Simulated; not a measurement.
## Levels of theory for the phonons of CuSiO3 (Pmma)

Wanted: the same phonon run on CuSiO3 (Pmma) at several levels of theory.

Main program and level: unnamed code; DFT PBEsol, scalar-relativistic, plane waves, PAW; PAW set soft_1, in the first sound run; inputs show where later runs differ.

Report form: the programs' logs are mostly left out.

### Step 1. The starting structure

The structure is orthorhombic, space group Pmma (No. 51). Conventional cell: a = 8.958 Å, b = 2.860 Å, c = 4.918 Å, α = 90.00°, β = 90.00°, γ = 90.00°. Nearest to Si lie 4 O at 1.64 to 1.67 Å. Nearest to Cu lie 4 O at 1.93 Å. Nearest to O lie 1 Si at 1.64 Å and 2 Cu at 1.93 Å. Nearest to O lie 2 Si at 1.67 Å. Farther neighbours and most contacts between anions are not listed.

As a file:

```cif
data_structure
_symmetry_space_group_name_H-M 'Pmma'
_symmetry_Int_Tables_number 51
_cell_length_a 8.9581
_cell_length_b 2.8603
_cell_length_c 4.9182
_cell_angle_alpha 90.000
_cell_angle_beta 90.000
_cell_angle_gamma 90.000
_cell_volume 126.02
loop_
_atom_site_label
_atom_site_type_symbol
_atom_site_symmetry_multiplicity
_atom_site_Wyckoff_symbol
_atom_site_fract_x
_atom_site_fract_y
_atom_site_fract_z
_atom_site_occupancy
Si1 Si 2 f 0.75000 0.50000 0.87786 1
Cu1 Cu 2 c 0.50000 0.00000 0.50000 1
O1 O 4 j 0.59725 0.50000 0.69566 1
O2 O 2 e 0.25000 0.00000 0.94523 1
```

### Step 2. A magnetic order at the starting cell, 10 atoms

Phonons depend on the magnetic state, so simple orders are compared first, at the starting cell. This run starts ferromagnetic.

Contents of input.yaml:

```yaml
crystal:
  lattice:
    - [8.958139, 0.0, 0.0]
    - [0.0, 2.860253, 0.0]
    - [0.0, 0.0, 4.918236]
  atoms:
    - { symbol: Si, position: [0.75, 0.5, 0.877859] }
    - { symbol: Si, position: [0.25, 0.5, 0.122141] }
    - { symbol: Cu, position: [0.5, 0.0, 0.5], spin: 1.0 }
    - { symbol: Cu, position: [0.0, 0.0, 0.5], spin: 1.0 }
    - { symbol: O, position: [0.597254, 0.5, 0.695657] }
    - { symbol: O, position: [0.402746, 0.5, 0.304343] }
    - { symbol: O, position: [0.902746, 0.5, 0.695657] }
    - { symbol: O, position: [0.097254, 0.5, 0.304343] }
    - { symbol: O, position: [0.25, 0.0, 0.945232] }
    - { symbol: O, position: [0.75, 0.0, 0.054768] }
kpoints:
  mp_grid: { grid: [4, 10, 6] }
hamiltonian:
  xc: pbesol
  pseudopotentials: { kind: paw, paw: { folder: soft_1 }, xc_functional: pbe }
scf:
  occupations: { method: gaussian, width: 0.05 }
  max_iter: 100
output:
  forces: true
  stress: true
  eigenvalues: true
  populations: true
magnetization:
  spin_polarized: true
```

Run with:

```sh
dft run input.yaml --threads 16 --pin off --max-ram 61440MiB --backend cuda --events-out ev --progress --plain --runs-dir out
```

Elapsed: 4.4 s, on 1 × NVIDIA GB200 with 16 threads of Arm Neoverse V2, shared host; peak memory 1.2 GiB.

Numbers from this step:

| Item | Value |
| --- | --- |
| magnetization | 2.000 μB |
| absolute magnetization | 2.131 μB |
| pressure | -4.012 GPa |
| volume per atom | 12.60 Å³ |
| gap on the k-mesh | 0.3218 eV |
| gap by spin | 2.588, 0.8105 eV |
| direct gap on mesh | 0.8226 eV |

At this level the gap is 0.32 eV on the k-mesh of the self-consistent run, which can miss the band edges. The cell carries a net spin moment of 2.00 μB and an absolute one of 2.13 μB.

### Step 3. A magnetic order at the starting cell, 10 atoms (run 2)

Phonons depend on the magnetic state, so simple orders are compared first, at the starting cell. This run starts antiferromagnetic within the cell.

Edit input.yaml of step 2 so:

```diff
@@ -9,3 +9,3 @@
     - { symbol: Cu, position: [0.5, 0.0, 0.5], spin: 1.0 }
-    - { symbol: Cu, position: [0.0, 0.0, 0.5], spin: 1.0 }
+    - { symbol: Cu, position: [0.0, 0.0, 0.5], spin: -1.0 }
     - { symbol: O, position: [0.597254, 0.5, 0.695657] }
```

The job ended after 3.5 s (1 × NVIDIA GB200 with 16 threads; peak memory 1.2 GiB).

The cell carries a net spin moment of 0.00 μB and an absolute one of 2.07 μB, so the moments cancel.

### Step 4. A magnetic order at the starting cell, 20 atoms

Phonons depend on the magnetic state, so simple orders are compared first, at the starting cell. This run starts antiferromagnetic, q = (0.5, 0.5, 0.5).

System of this step: CuSiO3 (Pmma). Symmetry: Pmma, No. 51, orthorhombic system. Conventional cell: a = 8.958 Å, b = 2.860 Å, c = 4.918 Å, α = 90.00°, β = 90.00°, γ = 90.00°. Nearest to Si lie 4 O at 1.64 to 1.67 Å. Nearest to Cu lie 4 O at 1.93 Å. Nearest to O lie 1 Si at 1.64 Å and 2 Cu at 1.93 Å. Nearest to O lie 2 Si at 1.67 Å. Farther neighbours and most contacts between anions are not listed.

Contents of input.yaml:

```yaml
crystal:
  lattice:
    - [0.0, -2.860253, -4.918236]
    - [0.0, -2.860253, 4.918236]
    - [-8.958139, -2.860253, 0.0]
  atoms:
    - { symbol: Si, position: [0.1860705, 0.0639295, 0.25] }
    - { symbol: Si, position: [0.6860705, 0.5639295, 0.25] }
    - { symbol: Si, position: [0.3139295, 0.4360705, 0.75] }
    - { symbol: Si, position: [0.8139295, 0.9360705, 0.75] }
    - { symbol: Cu, position: [0.5, 0.0, 0.5], spin: -1.0 }
    - { symbol: Cu, position: [0.0, 0.5, 0.5], spin: 1.0 }
    - { symbol: Cu, position: [0.25, 0.75, 0.0], spin: -1.0 }
    - { symbol: Cu, position: [0.75, 0.25, 0.0], spin: 1.0 }
    - { symbol: O, position: [0.2007985, 0.8964555, 0.402746] }
    - { symbol: O, position: [0.7007985, 0.3964555, 0.402746] }
    - { symbol: O, position: [0.2992015, 0.6035445, 0.597254] }
    - { symbol: O, position: [0.7992015, 0.1035445, 0.597254] }
    - { symbol: O, position: [0.3535445, 0.0492015, 0.097254] }
    - { symbol: O, position: [0.8535445, 0.5492015, 0.097254] }
    - { symbol: O, position: [0.1464555, 0.4507985, 0.902746] }
    - { symbol: O, position: [0.6464555, 0.9507985, 0.902746] }
    - { symbol: O, position: [0.152384, 0.097616, 0.75] }
    - { symbol: O, position: [0.652384, 0.597616, 0.75] }
    - { symbol: O, position: [0.847616, 0.902384, 0.25] }
    - { symbol: O, position: [0.347616, 0.402384, 0.25] }
kpoints:
  mp_grid: { grid: [6, 6, 6] }
hamiltonian:
  xc: pbesol
  pseudopotentials: { kind: paw, paw: { folder: soft_1 }, xc_functional: pbe }
scf:
  occupations: { method: gaussian, width: 0.05 }
  max_iter: 100
output:
  forces: true
  stress: true
  eigenvalues: true
  populations: true
magnetization:
  spin_polarized: true
```

It took 3.4 s on 1 × NVIDIA GB200 with 16 threads; peak memory 1.4 GiB.

At this level the gap is 0.88 eV on the k-mesh of the self-consistent run, which can miss the band edges. The cell carries a net spin moment of 0.00 μB and an absolute one of 3.49 μB, so the moments cancel.

### Step 5. A magnetic order at the starting cell, 20 atoms (run 2)

Phonons depend on the magnetic state, so simple orders are compared first, at the starting cell. This run starts antiferromagnetic, q = (0, 0, 0.5).

Contents of input.yaml:

```yaml
crystal:
  lattice:
    - [0.0, -2.860253, 0.0]
    - [-8.958139, 0.0, 0.0]
    - [0.0, 0.0, -9.836472]
  atoms:
    - { symbol: Si, position: [0.5, 0.25, 0.0610705] }
    - { symbol: Si, position: [0.5, 0.25, 0.5610705] }
    - { symbol: Si, position: [0.5, 0.75, 0.4389295] }
    - { symbol: Si, position: [0.5, 0.75, 0.9389295] }
    - { symbol: Cu, position: [0.0, 0.5, 0.25], spin: -1.0 }
    - { symbol: Cu, position: [0.0, 0.5, 0.75], spin: 1.0 }
    - { symbol: Cu, position: [0.0, 0.0, 0.25], spin: -1.0 }
    - { symbol: Cu, position: [0.0, 0.0, 0.75], spin: 1.0 }
    - { symbol: O, position: [0.5, 0.402746, 0.1521715] }
    - { symbol: O, position: [0.5, 0.402746, 0.6521715] }
    - { symbol: O, position: [0.5, 0.597254, 0.3478285] }
    - { symbol: O, position: [0.5, 0.597254, 0.8478285] }
    - { symbol: O, position: [0.5, 0.097254, 0.1521715] }
    - { symbol: O, position: [0.5, 0.097254, 0.6521715] }
    - { symbol: O, position: [0.5, 0.902746, 0.3478285] }
    - { symbol: O, position: [0.5, 0.902746, 0.8478285] }
    - { symbol: O, position: [0.0, 0.75, 0.027384] }
    - { symbol: O, position: [0.0, 0.75, 0.527384] }
    - { symbol: O, position: [0.0, 0.25, 0.472616] }
    - { symbol: O, position: [0.0, 0.25, 0.972616] }
kpoints:
  mp_grid: { grid: [10, 4, 4] }
hamiltonian:
  xc: pbesol
  pseudopotentials: { kind: paw, paw: { folder: soft_1 }, xc_functional: pbe }
scf:
  occupations: { method: gaussian, width: 0.05 }
  max_iter: 100
output:
  forces: true
  stress: true
  eigenvalues: true
  populations: true
magnetization:
  spin_polarized: true
```

Elapsed: 3.5 s, on 1 × NVIDIA GB200 with 16 threads; peak memory 1.3 GiB.

The cell carries a net spin moment of 0.00 μB and an absolute one of 4.27 μB, so the moments cancel.

### Step 6. A magnetic order at the starting cell, 20 atoms (run 3)

Phonons depend on the magnetic state, so simple orders are compared first, at the starting cell. This run starts antiferromagnetic, q = (0.5, 0.5, 0).

Contents of input.yaml:

```yaml
crystal:
  lattice:
    - [0.0, 0.0, -4.918236]
    - [0.0, -5.720506, 0.0]
    - [-8.958139, -2.860253, 0.0]
  atoms:
    - { symbol: Si, position: [0.122141, 0.625, 0.25] }
    - { symbol: Si, position: [0.122141, 0.125, 0.25] }
    - { symbol: Si, position: [0.877859, 0.375, 0.75] }
    - { symbol: Si, position: [0.877859, 0.875, 0.75] }
    - { symbol: Cu, position: [0.5, 0.75, 0.5], spin: -1.0 }
    - { symbol: Cu, position: [0.5, 0.25, 0.5], spin: 1.0 }
    - { symbol: Cu, position: [0.5, 0.5, 0.0], spin: -1.0 }
    - { symbol: Cu, position: [0.5, 0.0, 0.0], spin: 1.0 }
    - { symbol: O, position: [0.304343, 0.548627, 0.402746] }
    - { symbol: O, position: [0.304343, 0.048627, 0.402746] }
    - { symbol: O, position: [0.695657, 0.451373, 0.597254] }
    - { symbol: O, position: [0.695657, 0.951373, 0.597254] }
    - { symbol: O, position: [0.304343, 0.701373, 0.097254] }
    - { symbol: O, position: [0.304343, 0.201373, 0.097254] }
    - { symbol: O, position: [0.695657, 0.298627, 0.902746] }
    - { symbol: O, position: [0.695657, 0.798627, 0.902746] }
    - { symbol: O, position: [0.054768, 0.625, 0.75] }
    - { symbol: O, position: [0.054768, 0.125, 0.75] }
    - { symbol: O, position: [0.945232, 0.875, 0.25] }
    - { symbol: O, position: [0.945232, 0.375, 0.25] }
kpoints:
  mp_grid: { grid: [6, 6, 6] }
hamiltonian:
  xc: pbesol
  pseudopotentials: { kind: paw, paw: { folder: soft_1 }, xc_functional: pbe }
scf:
  occupations: { method: gaussian, width: 0.05 }
  max_iter: 100
output:
  forces: true
  stress: true
  eigenvalues: true
  populations: true
magnetization:
  spin_polarized: true
```

Elapsed: 3.8 s, on 1 × NVIDIA GB200 with 16 threads; peak memory 1.4 GiB; 26 s of CPU time.

The cell carries a net spin moment of 0.00 μB and an absolute one of 3.49 μB, so the moments cancel.

### Step 7. The series together

Times are for 1 × NVIDIA GB200 with 16 threads of Arm Neoverse V2, shared host. Results by setting:

```
no.  k-mesh  magnetization (μB)  absolute magnetization (μB)  pressure (GPa)  gap on the k-mesh (eV)  direct gap on mesh (eV)   time  memory (GiB)
  1  4×10×6               2.000                        2.131          -4.012                  0.3218                   0.8226  4.4 s           1.2
  2  4×10×6                   0                        2.074          -4.039                  0.5491                    1.094  3.5 s           1.2
  3   6×6×6                   0                        3.490          -3.658                  0.8829                   0.9538  3.4 s           1.4
  4  10×4×4            3.55e-12                        4.267          -4.011                  0.3490                   0.8432  3.5 s           1.3
  5   6×6×6                   0                        3.492          -3.658                  0.8798                   0.9569  3.8 s           1.4
```

### Step 8. The orders compared

An antiferromagnetic start is carried into the relaxation if it ends more than 3 meV per atom below the ferromagnetic start.

Numbers from this step:

* start carried on: antiferromagnetic, q = (0.5, 0.5, 0.5)

Orders, by row:

```
                        starting order  atoms  energy from the first start (meV/atom)  largest moment (μB)  gap on mesh (eV)  net moment of the cell (μB)  order kept
                         ferromagnetic     10                                       0                 0.65              0.32                            2         yes
     antiferromagnetic within the cell     10                                    -0.9                 0.64              0.55                            0         yes
antiferromagnetic, q = (0.5, 0.5, 0.5)     20                                    -4.6                 0.62              0.88                            0         yes
    antiferromagnetic, q = (0, 0, 0.5)     20                                     0.1                 0.65              0.35                            0         yes
  antiferromagnetic, q = (0.5, 0.5, 0)     20                                    -4.6                 0.62              0.88                            0         yes
```

The start carried on is the antiferromagnetic, q = (0.5, 0.5, 0.5) one.

### Step 9. Bringing the structure to rest

Harmonic phonons are second derivatives at a point where the forces vanish, and they are wanted at zero stress, so atoms and cell are relaxed first.

Contents of input.yaml:

```yaml
crystal:
  lattice:
    - [0.0, -2.860253, -4.918236]
    - [0.0, -2.860253, 4.918236]
    - [-8.958139, -2.860253, 0.0]
  atoms:
    - { symbol: Si, position: [0.1860705, 0.0639295, 0.25] }
    - { symbol: Si, position: [0.6860705, 0.5639295, 0.25] }
    - { symbol: Si, position: [0.3139295, 0.4360705, 0.75] }
    - { symbol: Si, position: [0.8139295, 0.9360705, 0.75] }
    - { symbol: Cu, position: [0.5, 0.0, 0.5], spin: -0.68 }
    - { symbol: Cu, position: [0.0, 0.5, 0.5], spin: 0.68 }
    - { symbol: Cu, position: [0.25, 0.75, 0.0], spin: -0.68 }
    - { symbol: Cu, position: [0.75, 0.25, 0.0], spin: 0.68 }
    - { symbol: O, position: [0.2007985, 0.8964555, 0.402746] }
    - { symbol: O, position: [0.7007985, 0.3964555, 0.402746] }
    - { symbol: O, position: [0.2992015, 0.6035445, 0.597254] }
    - { symbol: O, position: [0.7992015, 0.1035445, 0.597254] }
    - { symbol: O, position: [0.3535445, 0.0492015, 0.097254] }
    - { symbol: O, position: [0.8535445, 0.5492015, 0.097254] }
    - { symbol: O, position: [0.1464555, 0.4507985, 0.902746] }
    - { symbol: O, position: [0.6464555, 0.9507985, 0.902746] }
    - { symbol: O, position: [0.152384, 0.097616, 0.75] }
    - { symbol: O, position: [0.652384, 0.597616, 0.75] }
    - { symbol: O, position: [0.847616, 0.902384, 0.25] }
    - { symbol: O, position: [0.347616, 0.402384, 0.25] }
kpoints:
  mp_grid: { grid: [6, 6, 6] }
hamiltonian:
  xc: pbesol
  pseudopotentials: { kind: paw, paw: { folder: soft_1 }, xc_functional: pbe }
scf:
  occupations: { method: gaussian, width: 0.02 }
output:
  forces: true
  stress: true
  eigenvalues: true
  populations: true
magnetization:
  spin_polarized: true
relax:
  adjacent_minimum: "off"
  f_tol: 0.005
  max_steps: 80
  cell: { stress_tol: 0.05 }
```

Run time: 25 s. Hardware: 1 × NVIDIA GB200 with 16 threads; peak memory 1.4 GiB; 3.4 min of CPU time.

The steps of the relaxation:

| step | energy less that of the first step (eV) | largest force component (eV/Å) | pressure (GPa) | volume (Å³) |
| --- | --- | --- | --- | --- |
| 1 | 0.0000 | 0.3088 | -3.66 | 252.04 |
| 2 | -0.0992 | 0.1696 | -1.80 | 244.34 |
| 3 | -0.1324 | 0.0616 | 0.07 | 239.99 |
| 4 | -0.1298 | 0.0543 | 0.00 | 241.36 |
| 5 | -0.1294 | 0.0232 | -0.01 | 241.57 |
| 6 | -0.1295 | 0.0016 | 0.00 | 241.55 |
| 7 | -0.1296 | 0.0017 | 0.00 | 241.50 |
| 8 | -0.1297 | 0.0006 | 0.00 | 241.47 |
| 9 | -0.1086 | 0.0013 | -0.15 | 241.47 |
| 10 | -0.1161 | 0.0136 | 0.08 | 238.97 |
| 11 | -0.1151 | 0.0049 | -0.02 | 239.40 |
| 12 | -0.1100 | 0.0050 | -0.04 | 239.40 |
| 13 | -0.1110 | 0.0035 | 0.00 | 239.04 |
| 14 | -0.1101 | 0.0035 | -0.01 | 239.04 |

The log counts 3 steps on a newly chosen plane-wave basis, not all of them marked here; energy and pressure can jump at such steps.

Forces are held to the 4 operations that the run works with; a distortion that breaks them can't arise in this run.

```
     cell as run  before   after  change
           a (Å)   5.689   5.562  -2.2 %
           b (Å)   5.689   5.562  -2.2 %
           c (Å)   9.404   9.236  -1.8 %
           α (°)   81.20   80.92  -0.3 %
           β (°)   81.20   80.92  -0.3 %
           γ (°)  119.64  118.43  -1.0 %
volume (Å³/atom)   12.60   11.95  -5.2 %
```

The atoms that moved most (Å, as changes of fractional coordinates times the final cell):

| atom | dx | dy | dz | length |
| --- | --- | --- | --- | --- |
| O20 | 0.000 | 0.000 | 0.069 | 0.069 |
| O19 | 0.000 | 0.000 | 0.069 | 0.069 |
| O18 | 0.000 | 0.000 | -0.069 | 0.069 |
| O17 | 0.000 | 0.000 | -0.069 | 0.069 |
| Si1 | 0.000 | 0.000 | 0.049 | 0.049 |
| Si2 | 0.000 | 0.000 | 0.049 | 0.049 |
| Si3 | 0.000 | 0.000 | -0.048 | 0.048 |
| Si4 | 0.000 | 0.000 | -0.048 | 0.048 |

This step gave:

| Property | Result |
| --- | --- |
| absolute magnetization | 3.483 μB |
| pressure | -0.006060 GPa |
| gap on the k-mesh | 0.8767 eV |
| volume per atom | 11.95 Å³ |
| gap by spin | 0.8767, 0.8767 eV |
| direct gap on mesh | 0.9664 eV |

In this step the volume went from 12.60 to 11.95 Å³/atom.

### Step 10. Relaxing to small forces for the phonons

Phonons need a cell at rest on their own settings, so the relaxation is repeated with tight tolerances on forces and stress on the k mesh and occupations of the first response run.

Contents of input.yaml:

```yaml
crystal:
  lattice:
    - [0.0, -2.8466393308, -4.7784640196]
    - [0.0, -2.8466393308, 4.7784640196]
    - [-8.7865092991, -2.8466393308, 0.0]
  atoms:
    - { symbol: Si, position: [0.1809717423, 0.0690282577, 0.25] }
    - { symbol: Si, position: [0.6809717423, 0.5690282577, 0.25] }
    - { symbol: Si, position: [0.3189290383, 0.4310709763, 0.75] }
    - { symbol: Si, position: [0.8189290237, 0.9310709617, 0.75] }
    - { symbol: Cu, position: [0.4998368807, 6.15318e-05, 0.5001015875], spin: -0.68 }
    - { symbol: Cu, position: [-0.0001631684, 0.5000615611, 0.5001016073], spin: 0.68 }
    - { symbol: Cu, position: [0.2499384682, 0.7501631193, -0.0001015875], spin: -0.68 }
    - { symbol: Cu, position: [0.7499384389, 0.2501631684, -0.0001016073], spin: 0.68 }
    - { symbol: O, position: [0.1980294629, 0.8972450256, 0.4047254831] }
    - { symbol: O, position: [0.6980294913, 0.397245054, 0.4047254831] }
    - { symbol: O, position: [0.3022608083, 0.6026510309, 0.5950880937] }
    - { symbol: O, position: [0.8022608754, 0.1026510981, 0.5950880937] }
    - { symbol: O, position: [0.3527549744, 0.0519705371, 0.0952745169] }
    - { symbol: O, position: [0.852754946, 0.5519705087, 0.0952745169] }
    - { symbol: O, position: [0.1473489019, 0.4477391246, 0.9049119063] }
    - { symbol: O, position: [0.6473489691, 0.9477391917, 0.9049119063] }
    - { symbol: O, position: [0.1595656005, 0.0904343995, 0.75] }
    - { symbol: O, position: [0.6595656934, 0.5904343066, 0.75] }
    - { symbol: O, position: [0.8403640331, 0.9096359224, 0.2500000444] }
    - { symbol: O, position: [0.3403640776, 0.4096359669, 0.2499999556] }
kpoints:
  mp_grid: { grid: [8, 8, 8] }
hamiltonian:
  xc: pbesol
  pseudopotentials: { kind: paw, paw: { folder: soft_1 }, xc_functional: pbe }
scf:
  occupations: { method: gaussian, width: 0.02 }
output:
  forces: true
  stress: true
  eigenvalues: true
  populations: true
magnetization:
  spin_polarized: true
relax:
  adjacent_minimum: "off"
  f_tol: 0.001
  max_steps: 60
  cell: { stress_tol: 0.01 }
```

The job ended after 18 s (1 × NVIDIA GB200 with 16 threads; peak memory 1.5 GiB; 86 s of CPU time).

Little changed from the start: no atom moved by 0.005 Å and no cell edge by 0.1 %.

Numbers from this step:

- pressure: 4.12e-4 GPa
- gap on the k-mesh: 0.8753 eV
- gap by spin: 0.8753, 0.8753 eV
- direct gap on mesh: 0.9608 eV

The largest force component left is 0.95 meV/Å and the pressure is 0.000 GPa, within the tolerances set. The cell now holds 11.95 Å³/atom.

(Part 1 of 3 ends here.)

[Logs are printed without paths, hosts, clocks, repeated set-up lines and the standing remarks that a program may print on its own settings, such as how far it seeks lower states.]

[Hosts, paths, dates, database ids (printed as entryN), source tags and the programs' standing remarks are cut or masked in the printed files.]
